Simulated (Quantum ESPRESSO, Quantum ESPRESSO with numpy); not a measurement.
# CdS (Greenockite): pressure against V/V0, fitted and tested on a withheld row

The database entry behind the starting cell differs from later determinations by our own check (about 0.35 % long), so it need not match the best structure at ambient conditions.

System: CdS (Greenockite), 2 Cd and 2 S in the cell, space group P6_3mc. Cell as run: a = 4.197, b = 4.197, c = 6.827 Å, angles 90.0, 90.0, 120.0°, 4 atoms. From the study “CdS (Greenockite): band edges against volume”.

Method: DFT PBE, scalar-relativistic, plane waves, PseudoDojo norm-conserving pseudopotentials, table sr-pbe-0.4.1-standard (Quantum ESPRESSO 7.5). Settings shared by all rows: cutoff 102 Ry, 6×6×4 k-mesh. A parabola through the 5 volumes nearest rest with the conduction minimum at Γ gives dE_g/dlnV = -2.37 eV at V/V0 = 1, and the pressures give a bulk modulus of 54 GPa there, so the gap moves by 44 meV/GPa. Semilocal functionals usually give gaps that are too small, and light masses that are too light along with them. Spin–orbit coupling is left out, which can shift and split bands of the heavier elements.

The table, with one value held back:

| V/V0 | pressure (GPa) |
| --- | --- |
| 0.88 | 9.19 |
| 0.91 | 6.30 |
| 0.94 | ? |
| 0.96 | 2.44 |
| 0.98 | 1.17 |
| 1 | 0.04 |
| 1.02 | -0.97 |
| 1.04 | -1.88 |
| 1.06 | -2.69 |

Q: Fit the rows given and predict the pressure at V/V0 = 0.94.

**Law.** The bulk modulus is B = −dP/d ln V, and it changes with volume, so the pressure is fitted as a parabola in u = ln(V/0.98). In symbols, P = c0 + c1 u + c2 u², with pressure in GPa.

**Fit.** Least squares on 8 rows gives c0 = 1.1691, c1 = -59.5714 and c2 = 136.768.

| V/V0 | u | computed | fit | computed − fit |
| --- | --- | --- | --- | --- |
| 0.88 | -0.10763 | 9.19 | 9.165 | 0.025 |
| 0.91 | -0.074108 | 6.30 | 6.335 | -0.035 |
| 0.96 | -0.020619 | 2.44 | 2.456 | -0.016 |
| 0.98 | 0 | 1.17 | 1.169 | 0.001 |
| 1 | 0.020203 | 0.04 | 0.021 | 0.019 |
| 1.02 | 0.040005 | -0.97 | -0.995 | 0.025 |
| 1.04 | 0.059423 | -1.88 | -1.888 | 0.008 |
| 1.06 | 0.078472 | -2.69 | -2.663 | -0.027 |

At V = 0.98, where u = 0, the slope gives B = −dP/d ln V = 59.6 GPa. The fit crosses zero pressure at u = 0.0206, V = 1.

**Prediction.** At V/V0 = 0.94, u = -0.041673, so the law predicts 3.889 GPa. The computed value is 3.85 GPa, 0.039 below the prediction (1.0 % of it). The row lies between fitted rows, so this is an interpolation. The miss is 1.8 times the rms residual of the fit, 0.022.

Wall times in the study that this comes from, which may hold more runs than are used here (Quantum ESPRESSO's pw.x, PBE, CdS, 4 atoms, cutoff 102 Ry), all on 4 MPI ranks of Arm Neoverse V2, shared host:

| run | k-mesh | dense mesh | runs | wall time |
| --- | --- | --- | --- | --- |
| SCF | 6×6×4 | – | 2 | 33 to 43 s each |
| cell relaxation | 6×6×4 | – | 10 | 71 s to 5.9 min each |
| states at fixed density | 12×12×6 | 12×12×6 | 9 | 65 s to 2 min each |
| bands at fixed density | – | – | 18 | 65 s to 1.8 min each |

Each time is that of one step. Some steps read the files of earlier runs, which need not all be listed here.

[Hosts, paths, dates, database ids (printed as entryN), source tags and the programs' standing remarks are cut or masked in the printed files.]
